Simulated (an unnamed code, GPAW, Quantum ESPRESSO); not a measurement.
**Angle-resolved view of monolayer MgWCl4O**

Aim: the bands that angle-resolved photoemission would see on monolayer MgWCl4O, and the vacuum level. Spin–orbit coupling is left out of the bands unless a step names it.

Program: unnamed code, Quantum ESPRESSO 7.5 and GPAW 26.7.0. Level of theory: DFT, LDA, plane-wave PAW, default files, scalar-relativistic, in the first sound run; inputs show where later runs differ. Results are calculated unless marked as measured.

## Step 1: The structure

It takes space group P1 (No. 1, triclinic). Conventional cell: a = 3.946 Å, b = 6.921 Å, c = 7.288 Å, α = 84.47°, β = 74.48°, γ = 73.49°. Nearest to W lie 2 O at 2.02 Å and 4 Cl at 2.32 to 2.60 Å. Nearest to Cl lie 1 W at 2.60 Å and 2 Mg at 2.62 to 2.63 Å. Nearest to Cl lie 1 W at 2.32 Å. Nearest to Cl lie 1 W at 2.58 Å and 2 Mg at 2.58 Å. Nearest to Cl lie 1 Mg at 2.41 Å and 1 W at 2.47 Å. Nearest to Mg lie 1 O at 2.07 Å and 5 Cl at 2.41 to 2.63 Å. Farther neighbours and most contacts between anions are not listed.

Coordinates:

```cif
data_structure
_symmetry_space_group_name_H-M 'P 1'
_symmetry_Int_Tables_number 1
_cell_length_a 3.9459
_cell_length_b 6.9207
_cell_length_c 7.2885
_cell_angle_alpha 84.471
_cell_angle_beta 74.480
_cell_angle_gamma 73.487
_cell_volume 183.83
loop_
_atom_site_label
_atom_site_type_symbol
_atom_site_fract_x
_atom_site_fract_y
_atom_site_fract_z
_atom_site_occupancy
W1 W 0.95902 0.99706 0.96062 1
Cl2 Cl 0.69612 0.23049 0.25342 1
Cl3 Cl 0.18778 0.81896 0.67927 1
Cl4 Cl 0.86381 0.34970 0.79911 1
Cl5 Cl 0.00869 0.69073 0.16791 1
Mg6 Mg 0.24164 0.35935 0.03539 1
O7 O 0.41938 0.05369 0.98392 1
```

## Step 2: The crystal that the slab is cut from

The crystal itself, as given and without relaxation, is the reference for what the surface changes.

input.yaml reads:

```yaml
crystal:
  lattice:
    - [3.945919977, 0.0, 0.0]
    - [1.9671219736, 6.6352689449, 0.0]
    - [1.9501819019, 0.1542984331, 7.0210439001]
  atoms:
    - { symbol: W, position: [0.959017, 0.997063, 0.960617] }
    - { symbol: Cl, position: [0.696124, 0.230493, 0.253423] }
    - { symbol: Cl, position: [0.187779, 0.818963, 0.679266] }
    - { symbol: Cl, position: [0.863809, 0.349703, 0.799107] }
    - { symbol: Cl, position: [0.008691, 0.690728, 0.167906] }
    - { symbol: Mg, position: [0.241644, 0.359354, 0.035388] }
    - { symbol: O, position: [0.419377, 0.053695, 0.983922] }
kpoints:
  mp_grid: { grid: [8, 4, 4] }
scf:
  occupations: { method: fermi_dirac, width: 0.02 }
  n_extra_bands: 12
hamiltonian:
  xc: lda
  pseudopotentials: { kind: paw }
output:
  forces: true
  stress: true
  efg: { contact_densities: true }
  dos:
    projected: true
    de: 0.05
    e_range: [-30, 12]
    nscf_kmesh: { grid: [12, 6, 6] }
```

Launch:

```
$ dft run input.yaml --threads 4 --pin off --max-ram 12288MiB --backend cpu --events-out ev --progress --plain --runs-dir out
```

Numbers of over 12 decimals in the logs are rounded to 6 here.

What it wrote:

```text
scf.n_extra_bands = 12 over 29 filled bands (N_el = 58.0): the run solves 41 bands
W: output.efg is read without spin–orbit coupling, which moves field gradients at and beside such atoms by some per cent and up to a factor of two; PAW files take it under magnetization.noncollinear and magnetization.spin_orbit
Engine: dft, x86_64-unknown-linux-gnu
Pseudopotentials: kind: paw
Pseudopotential: W, paw, valence charge 14, recommended cutoff 420 eV (normal), W.paw
Pseudopotential: Cl, paw, valence charge 7, recommended cutoff 420 eV (normal), Cl.paw
Pseudopotential: Mg, paw, valence charge 10, recommended cutoff 420 eV (normal), Mg.paw
Pseudopotential: O, paw, valence charge 6, recommended cutoff 420 eV (normal), O.paw
Functional definition: SPW92
  exchange = slater_x
  correlation = pw_c
Crystal: 7 atoms, lattice volume = 183.827 Å³
Basis set: ecut = 420 eV, 3615 PW (Γ)
Bands: 41, of which v1, the nominal top of the filled ones, is band 29 counted from 1 (28 counted from 0)
Symmetry: 1 space group operations
Space group: P1 (ITA 1), of the structure as read, at distance tolerance 5.7e-5 Å
k-points: 68 of 128 (time reversal used)
Non-local potential: W, projectors of the file, l = 0: 3, l = 1: 2, l = 2: 2, l = 3: 1
Non-local potential: Cl, projectors of the file, l = 0: 2, l = 1: 2, l = 2: 2
Non-local potential: Mg, projectors of the file, l = 0: 3, l = 1: 2, l = 2: 1
Non-local potential: O, projectors of the file, l = 0: 2, l = 1: 2, l = 2: 1
PAW form: soft (Blöchl's): semilocal exchange-correlation on the pseudo side does not see the compensation charge
PAW frozen core: W, regenerated for the run's functional, and the local potential with it (the file was generated under x = pbe(κ = 0.804, μ = 0.219515), c = pbe(β = 0.066725))
PAW frozen core: Cl, regenerated for the run's functional, and the local potential with it (the file was generated under x = pbe(κ = 0.804, μ = 0.219515), c = pbe(β = 0.066725))
PAW frozen core: Mg, regenerated for the run's functional, and the local potential with it (the file was generated under x = pbe(κ = 0.804, μ = 0.219515), c = pbe(β = 0.066725))
PAW frozen core: O, regenerated for the run's functional, and the local potential with it (the file was generated under x = pbe(κ = 0.804, μ = 0.219515), c = pbe(β = 0.066725))
PAW one-centre angular grid: W, 590 points (default); XC on 64 Gauss nodes
PAW one-centre angular grid: Cl, 110 points (default); XC on 64 Gauss nodes
PAW one-centre angular grid: Mg, 110 points (default); XC on 64 Gauss nodes
PAW one-centre angular grid: O, 110 points (default); XC on 64 Gauss nodes
Initial density: superposition of atomic densities (neutral atoms: chi_scale 0, normalization atom), corrected by the library's trained network
Initial wavefunctions: pseudopotential atomic-orbital guess
Functional: x = slater, c = lda
SCF iter   1: F=—  HF=-16769.183177 eV  |F-HF|=—  |Δ(HF+E_count)|=         —  Δρ=1.21e-2  dr2=1.75e-1  ethr=1.77e-3  ⟨swp⟩=6.8  Hψ=12893  notcnv=0  defer=56
preconditioner: auto → LDOS  [metal: Δε(μ)=0.002 eV  Ē_g=11.686 eV  σ=0.020 eV  W_gap=0.02  n_scr=44 (ndim 8)  ℏωp=17.7 eV  f_vac=0.218  D(μ)=13.00/eV (n_scr^D=134)  β→1.0]
SCF iter   2: F=—  HF=-16769.159345 eV  |F-HF|=—  |Δ(HF+E_count)|=   2.38e-2  Δρ=9.11e-3  dr2=1.11e-1  ethr=3.02e-4  ⟨swp⟩=2.4  Hψ=5673  notcnv=0  defer=339
SCF iter   3: F=—  HF=-16769.135250 eV  |F-HF|=—  |Δ(HF+E_count)|=   2.41e-2  Δρ=2.55e-3  dr2=9.84e-3  ethr=1.91e-4  ⟨swp⟩=2.0  Hψ=4354  notcnv=0  defer=339
SCF iter   4: F=—  HF=-16769.133264 eV  |F-HF|=—  |Δ(HF+E_count)|=   1.99e-3  Δρ=8.44e-4  dr2=3.03e-3  ethr=1.70e-5  ⟨swp⟩=2.0  Hψ=4397  notcnv=0  defer=338
SCF iter   5: F=—  HF=-16769.132865 eV  |F-HF|=—  |Δ(HF+E_count)|=   3.99e-4  Δρ=9.26e-4  dr2=1.94e-3  ethr=5.22e-6  ⟨swp⟩=1.8  Hψ=3023  notcnv=0  defer=338
SCF iter   6: F=—  HF=-16769.132567 eV  |F-HF|=—  |Δ(HF+E_count)|=   2.98e-4  Δρ=4.78e-4  dr2=7.62e-4  ethr=3.35e-6  ⟨swp⟩=1.0  Hψ=2450  notcnv=0  defer=338
SCF iter   7: F=—  HF=-16769.132374 eV  |F-HF|=—  |Δ(HF+E_count)|=   1.93e-4  Δρ=2.58e-4  dr2=1.95e-4  ethr=1.31e-6  ⟨swp⟩=2.0  Hψ=2536  notcnv=0  defer=338
SCF iter   8: F=—  HF=-16769.132330 eV  |F-HF|=—  |Δ(HF+E_count)|=   4.41e-5  Δρ=9.84e-5  dr2=2.98e-5  ethr=3.35e-7  ⟨swp⟩=2.1  Hψ=2988  notcnv=0  defer=338
SCF iter   9: F=—  HF=-16769.132325 eV  |F-HF|=—  |Δ(HF+E_count)|=   4.89e-6  Δρ=5.57e-5  dr2=7.91e-6  ethr=5.14e-8  ⟨swp⟩=2.6  Hψ=3665  notcnv=0  defer=338
SCF iter  10: F=—  HF=-16769.132324 eV  |F-HF|=—  |Δ(HF+E_count)|=   1.50e-6  Δρ=3.19e-5  dr2=2.67e-6  ethr=1.36e-8  ⟨swp⟩=1.6  Hψ=2707  notcnv=0  defer=338
SCF iter  11: F=—  HF=-16769.132323 eV  |F-HF|=—  |Δ(HF+E_count)|=   5.98e-7  Δρ=1.68e-5  dr2=6.28e-7  ethr=4.60e-9  ⟨swp⟩=2.1  Hψ=2812  notcnv=0  defer=338
SCF iter  12: F=-16769.132323 eV  HF=-16769.132323 eV  |F-HF|=5.37e-8  |Δ(HF+E_count)|=   1.55e-7  Δρ=5.69e-6  dr2=8.46e-8  ethr=1.72e-10  ⟨swp⟩=11.1  Hψ=14253  notcnv=0
SCF 1 converged in 12 iterations: F = -16769.132323 eV  dr2 = 8.46e-8
  greatest PAW one-centre occupation: 1.000 electrons in one spin orbital (limit 2), on the Mg atom at site 5 (counted from 0), in its partial waves of l = 0
NSCF: frozen V_eff on 220 k-points
SCF converged after 12 iterations
Free energy (F): -16769.132323 eV
Harris-Foulkes:  -16769.132323 eV  (|F-HF|=5.37e-8)
Internal energy: -16769.116729 eV  (E = F + TS)
E sigma→0 (E₀):  -16769.124526 eV
Entropy (-TS):   -0.015594 eV (-2.228 meV/atom)
Fermi energy:    3.734136 eV
--- Per-component energies (eV) ---
  E_band       = -888.359639
  E_kinetic    = 1334.444221
  E_local      = -6478.449709  (includes V_loc(G=0)·N_el)
  E_nonlocal   = 273.039465
  E_hartree    = 2508.682653
  E_xc         = -783.007490
  E_vxc        = -846.362833  (∫ρ·V_xc dr)
  E_paw        = -11228.531974  (= ΣΔE_a)
  E_vpaw       = -188.386957  (= ΣTr[D̂ρ^β])
  E_aug_tail   = 0.002822  (compensation charges beyond the density's cutoff)
  E_ewald      = -2396.589239
  E_core_change = 1.292521  (= ΣΔE_core)
  E_smearing   = -0.015594  (= −TS)
  E_closure    = 0.000000  (closes the sum)
  Σ components = -16769.132323   (vs F -16769.132323, Δ=0.00e0)
--- Forces (eV/Å), atoms counted from 1 ---
  atom   1  W      0.00495590     0.76580514    -0.06060842
  atom   2  Cl     0.01838384    -0.24691977    -0.67776926
  atom   3  Cl    -0.00516491     0.57724266     1.21723277
  atom   4  Cl    -0.00680713    -0.55350895     0.36408081
  atom   5  Cl     0.00263174     0.77354158    -0.79052641
  atom   6  Mg    -0.00131768    -0.10516678     0.08652088
  atom   7  O     -0.01265376    -1.21095793    -0.13878285
  max |Σ_I F_I| component: 1.48e-4 eV/Å
--- Stress (GPa, compression-positive) ---
      -10.352457       0.014046       0.047824
        0.014048      -6.062809      -0.129741
        0.047824      -0.129741      -5.310089
  P = ⅓ Tr σ = -7.2418 GPa (-72.418 kbar)
--- PAW observables at the nuclei: V_zz in 10²¹ V/m², potentials from the cell's mean, atoms counted from 1 ---
  atom   1  W  V_zz =    +8.819513   η = 0.5572   by run symmetry: allowed
            electrostatic potential = -14795.559527 V   contact ρ = 8788606.863285 e/Å³
  atom   2  Cl V_zz =    +7.283300   η = 0.5627   by run symmetry: allowed
            electrostatic potential = -1772.683401 V   contact ρ = 23906.401487 e/Å³
  atom   3  Cl V_zz =   +11.149994   η = 0.5764   by run symmetry: allowed
            electrostatic potential = -1772.736033 V   contact ρ = 23907.620590 e/Å³
  atom   4  Cl V_zz =    +8.299569   η = 0.6058   by run symmetry: allowed
            electrostatic potential = -1772.367485 V   contact ρ = 23906.555818 e/Å³
  atom   5  Cl V_zz =   +13.606103   η = 0.5264   by run symmetry: allowed
            electrostatic potential = -1772.489762 V   contact ρ = 23905.771417 e/Å³
  atom   6  Mg V_zz =    -1.856084   η = 0.3861   by run symmetry: allowed
            electrostatic potential = -1096.507441 V   contact ρ = 7713.284373 e/Å³
  atom   7  O  V_zz =    +4.575260   η = 0.4297   by run symmetry: allowed
            electrostatic potential = -616.727038 V   contact ρ = 2124.950363 e/Å³
--- Band table (eV; the first three rows and the last of 68) ---
  k-point 0: bands = [... 25 lower, 0.4674, 0.4917, 0.6642, 3.4533, 3.5965, 4.3929, 5.8098, 6.2850, ... 8 higher]
  k-point 1: bands = [... 25 lower, 0.4477, 0.5003, 0.5790, 3.4598, 3.5991, 4.3852, 5.8408, 6.4942, ... 8 higher]
  k-point 2: bands = [... 25 lower, 0.4235, 0.5095, 0.5470, 3.4664, 3.5987, 4.3775, 5.8445, 6.4869, ... 8 higher]
  k-point 67: bands = [... 25 lower, 0.3727, 0.4538, 0.6041, 3.7401, 4.3318, 5.2272, 5.8325, 6.9813, ... 8 higher]
```

Wall time 32 s (4 threads of Intel Xeon Platinum 8488C (Sapphire Rapids), shared host); peak memory 1.1 GiB.

Numbers from this step:

```yaml
free_energy: -16769.1323 eV
energy_at_zero_smearing: -16769.1245 eV
smearing_term_ts: 0.01559 eV
fermi_energy: 3.734 eV
symmetry_operations: 1
pressure: -7.242 GPa
zero_of_energy: Fermi level
share_of_occupied_states_in_no_projected_shell: 0.0077 of the occupied states in the window
dos_at_the_fermi_level: 10.48 states/eV/cell
```

The spectra weight each projected shell by its atomic cross section (Dirac–Hartree–Slater) and angular factor, for unpolarised light with the analyser at 54.7° from the beam. Broadening, on top of any smearing of the DOS itself: a Gaussian of 0.45 eV and a Lorentzian of 0.2 eV plus 0.05 times the binding energy (full widths), Fermi edge at 300 K. Curves are cut 10 eV under the photon energy, above any shell that the free atom's threshold puts out of reach, or at the lower edge of the window: 11.2 eV at 21.2 eV, 21.3 eV at 40.8 eV, 21.3 eV at 1486.7 eV, 21.3 eV at 5414.7 eV and 21.3 eV at 9251.7 eV. Dipole terms alone, which is rough above 3 keV; no background, satellites or final-state effects.

How the area divides among the shells (%):

| shell | 21.2 eV | 40.8 eV | 1486.7 eV | 5414.7 eV | 9251.7 eV |
| --- | --- | --- | --- | --- | --- |
| W 6s | 0.0 | 0.0 | 0.5 | 1.6 | 2.7 |
| W 5d | 23.4 | 37.5 | 24.0 | 30.7 | 28.2 |
| Cl 3s | 0.0 | 7.0 | 36.1 | 48.7 | 54.8 |
| Cl 3p | 62.5 | 12.9 | 31.6 | 13.5 | 9.3 |
| O 2s | 0.0 | 3.4 | 6.2 | 4.7 | 4.3 |
| O 2p | 14.1 | 38.8 | 1.2 | 0.2 | 0.1 |

At the Fermi level the DOS is 10.48 states/eV a cell, and on the broadened curves W 5d holds 74 % of the total there.

(Part 1 of 7 ends here.)

[Logs are printed without paths, hosts, clocks, repeated set-up lines and the standing remarks that a program may print on its own settings, such as how far it seeks lower states.]

[Hosts, paths, dates, database ids (printed as entryN), source tags and the programs' standing remarks are cut or masked in the printed files.]

[Maps of the electrostatic potential energy from the unnamed code leave out the sawtooth potential of an applied field or a dipole correction, so their vacuum need not be flat; work functions include it.]
